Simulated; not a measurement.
**Fermi-contact shifts in LiFeSi2O6**

Wanted: contact shifts and dipolar anisotropies of 7Li, 29Si and 17O in paramagnetic LiFeSi2O6 at 320 K.

Main program and level: unnamed code; DFT, PBEsol+U, plane-wave PAW, default files (PAW set soft_2), collinear spin, scalar-relativistic.

### 1. Set-up

The cell holds 20 atoms: 2 Fe, 4 Si, 12 O and 2 Li. Cell: a = 5.115 Å, b = 7.858 Å, c = 8.889 Å, α = 65.3°, β = 89.5°, γ = 89.2°.

The cell is a computed entry of the Materials Project; it need not be the form that is stable at ambient conditions. The atoms were relaxed beforehand at this level of theory at fixed cell, with all moments parallel.

### 2. The ferromagnetic state

With all Fe moments parallel, the spin density at each nucleus is that of the fully magnetised paramagnet. A Hubbard U holds the open shell closer to the ion than the plain functional does, which changes how much spin reaches the ligands.

Input file input.yaml:

```yaml
crystal:
  lattice:
    - [5.114684, 0.0, 0.0]
    - [0.104176, 7.85761, 0.0]
    - [0.072163, 3.716096, 8.074541]
  atoms:
    - { symbol: Fe, position: [0.6494565167, 0.0921279038, 0.89530605], spin: 5.0 }
    - { symbol: Fe, position: [0.1319309098, 0.0640480846, 0.3754342065], spin: 5.0 }
    - { symbol: Si, position: [0.680646236, 0.5154978918, 0.8875444588] }
    - { symbol: Si, position: [0.6311821087, 0.9264849204, 0.6174913431] }
    - { symbol: Si, position: [0.1503040187, 0.8952046816, 0.1060643368] }
    - { symbol: Si, position: [0.1742745727, 0.5020397584, 0.0981632053] }
    - { symbol: O, position: [0.9615032088, 0.559851885, 0.9486689814] }
    - { symbol: O, position: [0.5949097675, 0.7025424808, 0.7257212881] }
    - { symbol: O, position: [0.2945935247, 0.0169584647, 0.9281297008] }
    - { symbol: O, position: [0.7021862066, 0.3401849507, 0.8382982579] }
    - { symbol: O, position: [0.8004301623, 0.9563096049, 0.4517649742] }
    - { symbol: O, position: [0.7746180274, 0.0241331279, 0.7254042041] }
    - { symbol: O, position: [0.2830758847, 0.9400081111, 0.2523776511] }
    - { symbol: O, position: [0.3390700252, 0.0182212388, 0.5637808124] }
    - { symbol: O, position: [0.8381746529, 0.9484342683, 0.0925548217] }
    - { symbol: O, position: [0.1911286476, 0.6725301227, 0.1570658153] }
    - { symbol: O, position: [0.0897789446, 0.3142401852, 0.2535859634] }
    - { symbol: O, position: [0.4622342808, 0.4746446886, 0.0321935283] }
    - { symbol: Li, position: [0.1377084573, 0.0433593237, 0.7284487757] }
    - { symbol: Li, position: [0.6442958468, 0.8941773071, 0.289503625] }
magnetization:
  spin_polarized: true
kpoints:
  mp_grid: { grid: [5, 3, 3] }
scf:
  lower_state_search: "off"
  occupations: { method: fermi_dirac, width: 0.02 }
hamiltonian:
  xc: pbesol
  hubbard: [{ species: Fe, l: d, u_eff: 4 }]
output:
  efg:
    contact_densities: true
    quadrupole_moments_barn: { O: -0.02558, Li: -0.0401 }
  forces: false
  write_density: true
  write_potential: true
  elf: true
  volumetric_format: npy
```

Run with:

```sh
> dft run input.yaml --threads 4 --pin off --max-ram 16384MiB --backend cpu --events-out ev --progress --plain --runs-dir out
```

Numbers of over 12 decimals in the logs are rounded to 6 here.

What it wrote:

```text
[a pick of lines, long numbers rounded; other set-up, energy and force rows are left out]
Functional definition: PBEsol
Crystal: 20 atoms, lattice volume = 324.509 Å³
Basis set: ecut = 420 eV, 6351 PW (Γ)
Symmetry: 1 space group operations
Magnetic group: BNS 1.1 (UNI 1), of the structure as read, at distance tolerance 6.9e-5 Å
k-points: 23 of 45 (time reversal used)
Functional: x = pbesol(κ = 0.804, μ = 0.123457), c = pbesol(β = 0.046)
SCF iter   1: F=—  HF=-18549.794354 eV  |F-HF|=—  |Δ(HF+E_count)|=         —  Δρ=2.43e-1 (↑5.66e-2 ↓2.43e-1)  dr2=3.68e2  dr2_m=3.68e1  M=3.774 μB ∫|m|=4.296 μB  β_m=0.30  ethr=3.10e-3  ⟨swp⟩=6.1  Hψ=17339  notcnv=0  defer=181
preconditioner: auto → none  [metal: Δε(μ)=0.013 eV  Ē_g=15.016 eV  σ=0.020 eV  W_gap=0.16  n_scr=64 (ndim 8)  ℏωp=21.2 eV  f_vac=0.207  D(μ)=10.40/eV (n_scr^D=66)  sad-step TF]
SCF iter   2: F=—  HF=-18542.567475 eV  |F-HF|=—  |Δ(HF+E_count)|=    7.23e0  Δρ=8.18e-2 (↑5.61e-2 ↓8.18e-2)  dr2=4.33e1  dr2_m=1.70e0  M=10.000 μB ∫|m|=10.013 μB  β_m=1.00  ethr=3.10e-3  ⟨swp⟩=4.0  Hψ=9482  notcnv=0  defer=744
preconditioner: auto → Resta (q_TF=auto, 2.330 Å⁻¹)  ε∞=2.9  [insulator: Δε(μ)=3.393 eV  Ē_g=15.270 eV  σ=0.020 eV  W_gap=1.00  n_scr=64 (ndim 8)  ℏωp=21.2 eV  f_vac=0.202  D(μ)=0.00/eV (n_scr^D=0)  ε∞_Penn≈2.9]
SCF iter   3: F=—  HF=-18533.411699 eV  |F-HF|=—  |Δ(HF+E_count)|=    9.16e0  Δρ=3.64e-2 (↑3.24e-2 ↓3.64e-2)  dr2=1.26e1  dr2_m=4.43e-2  M=10.000 μB ∫|m|=10.014 μB  β_m=1.00  ethr=3.10e-3  ⟨swp⟩=3.1  Hψ=8281  notcnv=0  defer=788
SCF iter   4: F=—  HF=-18531.633394 eV  |F-HF|=—  |Δ(HF+E_count)|=    1.78e0  Δρ=1.66e-2 (↑1.14e-2 ↓1.66e-2)  dr2=1.35e0  dr2_m=1.19e-1  M=10.000 μB ∫|m|=10.012 μB  β_m=0.30  ethr=3.10e-3  ⟨swp⟩=3.0  Hψ=8203  notcnv=0  defer=798
SCF iter   5: F=—  HF=-18532.381056 eV  |F-HF|=—  |Δ(HF+E_count)|=   7.48e-1  Δρ=1.64e-2 (↑1.29e-2 ↓1.64e-2)  dr2=2.45e0  dr2_m=1.78e-2  M=10.000 μB ∫|m|=10.021 μB  β_m=1.00  ethr=1.07e-3  ⟨swp⟩=3.0  Hψ=7457  notcnv=0  defer=800
SCF iter   6: F=—  HF=-18532.113854 eV  |F-HF|=—  |Δ(HF+E_count)|=   2.67e-1  Δρ=7.70e-3 (↑7.70e-3 ↓5.78e-3)  dr2=5.97e-1  dr2_m=6.48e-3  M=10.000 μB ∫|m|=10.020 μB  β_m=0.30  ethr=1.07e-3  ⟨swp⟩=2.1  Hψ=5973  notcnv=0  defer=795
SCF iter   7: F=—  HF=-18532.142570 eV  |F-HF|=—  |Δ(HF+E_count)|=   2.87e-2  Δρ=3.11e-3 (↑3.11e-3 ↓2.66e-3)  dr2=2.06e-2  dr2_m=2.06e-2  M=10.000 μB ∫|m|=10.020 μB  β_m=0.30  ethr=4.73e-4  ⟨swp⟩=2.3  Hψ=5455  notcnv=0  defer=795
SCF iter   8: F=—  HF=-18532.201380 eV  |F-HF|=—  |Δ(HF+E_count)|=   5.88e-2  Δρ=2.25e-3 (↑2.25e-3 ↓2.10e-3)  dr2=9.03e-3  dr2_m=1.21e-2  M=10.000 μB ∫|m|=10.021 μB  β_m=0.30  ethr=1.63e-5  ⟨swp⟩=2.3  Hψ=6998  notcnv=0  defer=794
SCF iter   9: F=—  HF=-18532.241396 eV  |F-HF|=—  |Δ(HF+E_count)|=   4.00e-2  Δρ=1.93e-3 (↑1.49e-3 ↓1.93e-3)  dr2=2.28e-3  dr2_m=8.49e-3  M=10.000 μB ∫|m|=10.023 μB  β_m=0.30  ethr=7.17e-6  ⟨swp⟩=2.9  Hψ=6652  notcnv=0  defer=794
SCF iter  10: F=—  HF=-18532.257278 eV  |F-HF|=—  |Δ(HF+E_count)|=   1.59e-2  Δρ=1.84e-3 (↑9.33e-4 ↓1.84e-3)  dr2=4.84e-3  dr2_m=5.47e-3  M=10.000 μB ∫|m|=10.024 μB  β_m=0.30  ethr=1.81e-6  ⟨swp⟩=2.3  Hψ=6526  notcnv=0  defer=794
SCF iter  11: F=—  HF=-18532.264297 eV  |F-HF|=—  |Δ(HF+E_count)|=   7.02e-3  Δρ=9.40e-4 (↑7.88e-4 ↓9.40e-4)  dr2=3.36e-4  dr2_m=2.18e-3  M=10.000 μB ∫|m|=10.025 μB  β_m=1.00  ethr=1.81e-6  ⟨swp⟩=2.6  Hψ=6364  notcnv=0  defer=794
SCF iter  12: F=—  HF=-18532.269341 eV  |F-HF|=—  |Δ(HF+E_count)|=   5.04e-3  Δρ=2.32e-4 (↑1.66e-4 ↓2.32e-4)  dr2=2.69e-4  dr2_m=7.56e-5  M=10.000 μB ∫|m|=10.028 μB  β_m=0.30  ethr=2.66e-7  ⟨swp⟩=2.0  Hψ=6508  notcnv=0  defer=794
SCF iter  13: F=—  HF=-18532.270867 eV  |F-HF|=—  |Δ(HF+E_count)|=   1.53e-3  Δρ=3.64e-4 (↑1.65e-4 ↓3.64e-4)  dr2=7.51e-4  dr2_m=7.16e-5  M=10.000 μB ∫|m|=10.028 μB  β_m=1.00  ethr=2.13e-7  ⟨swp⟩=2.0  Hψ=6477  notcnv=0  defer=794
SCF iter  14: F=—  HF=-18532.271331 eV  |F-HF|=—  |Δ(HF+E_count)|=   4.65e-4  Δρ=1.23e-4 (↑8.53e-5 ↓1.23e-4)  dr2=1.27e-5  dr2_m=2.93e-5  M=10.000 μB ∫|m|=10.029 μB  β_m=0.30  ethr=2.13e-7  ⟨swp⟩=2.0  Hψ=5646  notcnv=0  defer=794
SCF iter  15: F=—  HF=-18532.272082 eV  |F-HF|=—  |Δ(HF+E_count)|=   7.51e-4  Δρ=9.83e-5 (↑6.07e-5 ↓9.83e-5)  dr2=5.71e-6  dr2_m=1.75e-5  M=10.000 μB ∫|m|=10.029 μB  β_m=0.30  ethr=1.01e-8  ⟨swp⟩=2.0  Hψ=6847  notcnv=0  defer=794
SCF iter  16: F=—  HF=-18532.272326 eV  |F-HF|=—  |Δ(HF+E_count)|=   2.44e-4  Δρ=7.80e-5 (↑5.12e-5 ↓7.80e-5)  dr2=3.31e-6  dr2_m=1.12e-5  M=10.000 μB ∫|m|=10.029 μB  β_m=0.65  ethr=4.53e-9  ⟨swp⟩=2.0  Hψ=6147  notcnv=0  defer=794
SCF iter  17: F=—  HF=-18532.272608 eV  |F-HF|=—  |Δ(HF+E_count)|=   2.81e-4  Δρ=3.68e-5 (↑1.61e-5 ↓3.68e-5)  dr2=3.86e-6  dr2_m=1.11e-6  M=10.000 μB ∫|m|=10.029 μB  β_m=0.71  ethr=2.63e-9  ⟨swp⟩=3.3  Hψ=8641  notcnv=0  defer=794
SCF iter  18: F=—  HF=-18532.272609 eV  |F-HF|=—  |Δ(HF+E_count)|=   1.42e-6  Δρ=2.60e-5 (↑1.58e-5 ↓2.60e-5)  dr2=4.06e-6  dr2_m=2.83e-7  M=10.000 μB ∫|m|=10.029 μB  β_m=0.64  ethr=2.63e-9  ⟨swp⟩=2.0  Hψ=6106  notcnv=0  defer=794
SCF iter  19: F=—  HF=-18532.272609 eV  |F-HF|=—  |Δ(HF+E_count)|=   3.53e-7  Δρ=9.42e-6 (↑4.41e-6 ↓9.42e-6)  dr2=3.87e-7  dr2_m=6.45e-8  M=10.000 μB ∫|m|=10.029 μB  β_m=0.59  ethr=2.63e-9  ⟨swp⟩=2.0  Hψ=6062  notcnv=0  defer=794
[...]
atom   2  Fe V_zz =    -5.244680   η = 0.1384   by run symmetry: allowed
            electrostatic potential = -3194.609647 V   contact ρ = 100347.034823 e/Å³   contact ρ_s (e/Å³): all electrons -4.110904, valence +6.299766
  atom   3  Si V_zz =    -1.540824   η = 0.3469   by run symmetry: allowed
            electrostatic potential = -1353.090491 V   contact ρ = 12752.198106 e/Å³   contact ρ_s (e/Å³): all electrons +0.263848, valence +0.266971
  atom   4  Si V_zz =    +0.491056   η = 0.4356   by run symmetry: allowed
            electrostatic potential = -1353.228906 V   contact ρ = 12753.091644 e/Å³   contact ρ_s (e/Å³): all electrons +0.418384, valence +0.424366
  atom   5  Si V_zz =    +0.406552   η = 0.2167   by run symmetry: allowed
            electrostatic potential = -1353.177985 V   contact ρ = 12753.203845 e/Å³   contact ρ_s (e/Å³): all electrons +0.384975, valence +0.390833
  atom   6  Si V_zz =    -1.495115   η = 0.2885   by run symmetry: allowed
            electrostatic potential = -1353.122164 V   contact ρ = 12752.224238 e/Å³   contact ρ_s (e/Å³): all electrons +0.283702, valence +0.286958
  atom   7  O  V_zz =    +9.302832   η = 0.1810   by run symmetry: allowed   C_q = -5.7540 MHz
            electrostatic potential = -616.811090 V   contact ρ = 2140.105582 e/Å³   contact ρ_s (e/Å³): all electrons +0.041025, valence +0.059249
  atom   8  O  V_zz =    +9.198794   η = 0.1403   by run symmetry: allowed   C_q = -5.6897 MHz
            electrostatic potential = -616.838362 V   contact ρ = 2140.104811 e/Å³   contact ρ_s (e/Å³): all electrons +0.101684, valence +0.122482
  atom   9  O  V_zz =    +5.846360   η = 0.7279   by run symmetry: allowed   C_q = -3.6161 MHz
            electrostatic potential = -616.668709 V   contact ρ = 2141.642637 e/Å³   contact ρ_s (e/Å³): all electrons +0.566205, valence +0.784784
  atom  10  O  V_zz =    +6.811408   η = 0.1160   by run symmetry: allowed   C_q = -4.2130 MHz
            electrostatic potential = -617.171666 V   contact ρ = 2141.733039 e/Å³   contact ρ_s (e/Å³): all electrons +0.686004, valence +0.997337
  atom  11  O  V_zz =    +6.099429   η = 0.7228   by run symmetry: allowed   C_q = -3.7726 MHz
            electrostatic potential = -616.825442 V   contact ρ = 2141.443809 e/Å³   contact ρ_s (e/Å³): all electrons +0.613497, valence +0.828522
  atom  12  O  V_zz =    +6.398912   η = 0.5596   by run symmetry: allowed   C_q = -3.9579 MHz
            electrostatic potential = -616.731323 V   contact ρ = 2141.470573 e/Å³   contact ρ_s (e/Å³): all electrons +0.605720, valence +0.821311
  atom  13  O  V_zz =    +5.963657   η = 0.6509   by run symmetry: allowed   C_q = -3.6887 MHz
            electrostatic potential = -616.741547 V   contact ρ = 2141.513236 e/Å³   contact ρ_s (e/Å³): all electrons +0.587036, valence +0.801853
  atom  14  O  V_zz =    +6.208429   η = 0.6539   by run symmetry: allowed   C_q = -3.8400 MHz
            electrostatic potential = -616.838576 V   contact ρ = 2141.399655 e/Å³   contact ρ_s (e/Å³): all electrons +0.609341, valence +0.828080
  atom  15  O  V_zz =    +5.823528   η = 0.7511   by run symmetry: allowed   C_q = -3.6020 MHz
            electrostatic potential = -616.709565 V   contact ρ = 2141.659691 e/Å³   contact ρ_s (e/Å³): all electrons +0.612434, valence +0.831184
  atom  16  O  V_zz =    +9.166894   η = 0.1682   by run symmetry: allowed   C_q = -5.6699 MHz
            electrostatic potential = -616.774590 V   contact ρ = 2140.168590 e/Å³   contact ρ_s (e/Å³): all electrons +0.121758, valence +0.144177
  atom  17  O  V_zz =    +6.703882   η = 0.1303   by run symmetry: allowed   C_q = -4.1465 MHz
            electrostatic potential = -617.268473 V   contact ρ = 2141.694059 e/Å³   contact ρ_s (e/Å³): all electrons +0.733875, valence +1.040531
  atom  18  O  V_zz =    +9.618768   η = 0.1108   by run symmetry: allowed   C_q = -5.9494 MHz
            electrostatic potential = -616.857936 V   contact ρ = 2139.844239 e/Å³   contact ρ_s (e/Å³): all electrons +0.040981, valence +0.051300
  atom  19  Li V_zz =    +0.322818   η = 0.0807   by run symmetry: allowed   C_q = -0.3130 MHz
            electrostatic potential = -165.257299 V   contact ρ = 93.124742 e/Å³   contact ρ_s (e/Å³): all electrons +0.020031, valence +0.020099
  atom  20  Li V_zz =    +0.301727   η = 0.1396   by run symmetry: allowed   C_q = -0.2926 MHz
            electrostatic potential = -165.104889 V   contact ρ = 93.077665 e/Å³   contact ρ_s (e/Å³): all electrons +0.025619, valence +0.025523
--- Band table (eV; the first three rows and the last of 46) ---
  k-point 0 ↑: bands = ["-89.1001", "-88.9985", "-55.2960", "-55.2441", "-55.1722", "-55.1523", "-55.0614", "-54.9732", "-41.1046", "-40.9979", "-17.9420", "-17.4579", "-17.2518", "-16.5560", "-16.2565", "-16.2462", "-16.1553", "-16.0504", "-15.9934", "-15.9440", "-15.8502", "-15.7464", "-7.5809", "-6.4795", "-6.2695", "-5.5120", "-5.4750", "-5.3722", "-5.3333", "-5.2620", "-5.0803", "-5.0236", "-4.9741", "-4.8299",  [...]
  k-point 1 ↑: bands = ["-89.1001", "-88.9985", "-55.2960", "-55.2441", "-55.1722", "-55.1523", "-55.0614", "-54.9732", "-41.1046", "-40.9979", "-17.9334", "-17.4879", "-17.2329", "-16.5612", "-16.2493", "-16.2452", "-16.1193", "-16.0496", "-16.0186", "-15.9450", "-15.8664", "-15.7417", "-7.5858", "-6.5115", "-6.1285", "-5.6859", "-5.4683", "-5.3977", "-5.3462", "-5.2071", "-5.0953", "-4.9732", "-4.9565", "-4.8765",  [...]
  k-point 2 ↑: bands = ["-89.1001", "-88.9985", "-55.2960", "-55.2441", "-55.1722", "-55.1523", "-55.0614", "-54.9732", "-41.1046", "-40.9979", "-17.9245", "-17.4663", "-17.2839", "-16.5297", "-16.2502", "-16.2460", "-16.1617", "-16.0516", "-15.9926", "-15.9441", "-15.8601", "-15.7367", "-7.5920", "-6.3718", "-6.2498", "-5.5935", "-5.4862", "-5.4412", "-5.3784", "-5.3220", "-5.0949", "-5.0031", "-4.9761", "-4.8811",  [...]
  k-point 22 ↓: bands = ["-84.2448", "-84.1353", "-50.5129", "-50.4824", "-50.3886", "-50.3792", "-50.3775", "-50.2797", "-41.0982", "-40.9925", "-17.6130", "-17.4296", "-16.9385", "-16.7600", "-16.1552", "-16.1070", "-15.8963", "-15.8431", "-15.7134", "-15.6891", "-15.4265", "-15.3776", "-6.8436", "-6.4096", "-5.2967", "-5.0585", "-4.0094", "-3.9069", "-3.6676", "-3.6214", "-3.2711", "-3.1121", "-3.0432", "-2.9571", [...]
Occupation matrices written to <dir>
[key lines of the parts left out:]
SCF converged after 20 iterations
Magnetization: 10.0000 μB (68.0000 up, 58.0000 down)
Free energy (F): -18532.272609 eV
Fermi energy:    2.445197 eV
```

Run time: 1.7 min. Hardware: 4 threads of Arm Neoverse V1, shared host; peak memory 2 GiB.

The cell holds 10.00 μB on 2 Fe, so S = 2.50. The contact field is B = (2μ₀/3) μB ρ_s, 7.769 T for 1 e/Å³, and A_iso = γB/(2πS) sums over all ions. The valence part leaves out the polarisation of the shells that the files keep in the core (H has none; for Li and Na most or all inner electrons count as valence):

| site | atom | atoms in cell | links to Fe | field (T) | valence part (T) | A_iso (MHz) |
| --- | --- | --- | --- | --- | --- | --- |
| Li(1) | 19 | 1 | 3 Fe through links of 105 to 111° (3) | 0.156 | 0.156 | 1.03 |
| Li(2) | 20 | 1 | 3 Fe through links of 110 to 114° (3) | 0.199 | 0.198 | 1.32 |
| Si(1) | 3 | 1 | 1 Fe through links of 148° (1) | 2.05 | 2.07 | -6.94 |
| Si(2) | 4 | 1 | 3 Fe through links of 132° (3) | 3.25 | 3.30 | -11.0 |
| Si(3) | 5 | 1 | 3 Fe through links of 127 to 129° (3) | 2.99 | 3.04 | -10.1 |
| Si(4) | 6 | 1 | 1 Fe through links of 149° (1) | 2.20 | 2.23 | -7.46 |
| O(1) | 7 | 1 | no Fe within 3.2 Å | 0.319 | 0.460 | -0.736 |
| O(2) | 8 | 1 | no Fe within 3.2 Å | 0.790 | 0.952 | -1.82 |
| O(3) | 9 | 1 | bonded to 1 Fe at 1.90 Å | 4.40 | 6.10 | -10.2 |
| O(4) | 10 | 1 | bonded to 1 Fe at 1.82 Å | 5.33 | 7.75 | -12.3 |
| O(5) | 11 | 1 | bonded to 1 Fe at 1.89 Å | 4.77 | 6.44 | -11.0 |
| O(6) | 12 | 1 | bonded to 1 Fe at 1.90 Å | 4.71 | 6.38 | -10.9 |
| O(7) | 13 | 1 | bonded to 1 Fe at 1.90 Å | 4.56 | 6.23 | -10.5 |
| O(8) | 14 | 1 | bonded to 1 Fe at 1.89 Å | 4.73 | 6.43 | -10.9 |
| O(9) | 15 | 1 | bonded to 1 Fe at 1.90 Å | 4.76 | 6.46 | -11.0 |
| O(10) | 16 | 1 | no Fe within 3.2 Å | 0.946 | 1.12 | -2.18 |
| O(11) | 17 | 1 | bonded to 1 Fe at 1.82 Å | 5.70 | 8.08 | -13.2 |
| O(12) | 18 | 1 | no Fe within 3.2 Å | 0.318 | 0.399 | -0.735 |

Spin density in the bc plane at fractional x = 0.631, with atoms of Fe and Si and O and Li within 0.2 Å of it.

Values in e/Å³, 13 rows by 16 columns, each cell a mean:
```
1.3 2.9 0.8 0.0 0.0 0.0 0.0 0.0 0.0 0.0 0.0 0.0 0.0 0.0 0.0 0.1
1.0 5.2 3.1 0.3 0.0 0.1 0.0 0.0 0.0 0.0 0.0 0.0 0.0 0.0 0.0 0.1
0.0 0.3 0.5 0.1 0.0 0.1 0.1 0.0 0.0 0.0 0.0 0.0 0.0 0.0 0.0 0.0
0.0 0.0 0.0 0.0 0.0 0.0 0.0 0.0 0.0 0.0 0.0 0.0 0.0 0.0 0.0 0.0
0.0 0.0 0.0 0.0 0.0 0.0 0.0 0.0 0.0 0.0 0.0 0.0 0.0 0.0 0.0 0.0
0.0 0.0 0.0 0.0 0.0 0.0 0.0 0.0 0.0 0.0 0.0 0.0 0.0 0.0 0.0 0.0
0.0 0.0 0.0 0.0 0.0 0.0 0.0 0.0 0.0 0.0 0.0 0.0 0.0 0.0 0.0 0.0
0.0 0.0 0.0 0.0 0.0 0.0 0.0 0.0 0.0 0.0 0.0 0.0 0.0 0.0 0.0 0.0
0.0 0.0 0.0 0.0 0.0 0.0 0.0 0.0 0.0 0.0 0.0 0.0 0.0 0.0 0.0 0.0
0.0 0.0 0.0 0.0 0.0 0.0 0.0 0.0 0.0 0.0 0.0 0.0 0.0 0.0 0.0 0.0
0.0 0.0 0.0 0.0 0.0 0.0 0.0 0.0 0.0 0.0 0.0 0.0 0.0 0.0 0.0 0.0
0.0 0.0 0.0 0.0 0.0 0.0 0.0 0.0 0.0 0.0 0.0 0.0 0.0 0.0 0.0 0.0
0.1 0.1 0.0 0.0 0.0 0.0 0.0 0.0 0.0 0.0 0.0 0.0 0.0 0.0 0.0 0.0
```
Columns run along b (7.9 Å), rows up along c (8.9 Å). Atoms in or near the plane, at fractional coordinates: Fe at (0.09, 0.90), Si at (0.93, 0.62), O at (0.70, 0.73), Li at (0.89, 0.29).

(Part 1 of 2 ends here.)

[Logs are printed without paths, hosts, clocks, repeated set-up lines and the standing remarks that a program may print on its own settings, such as how far it seeks lower states.]

[Hosts, paths, dates, database ids (printed as entryN), source tags and the programs' standing remarks are cut or masked in the printed files.]
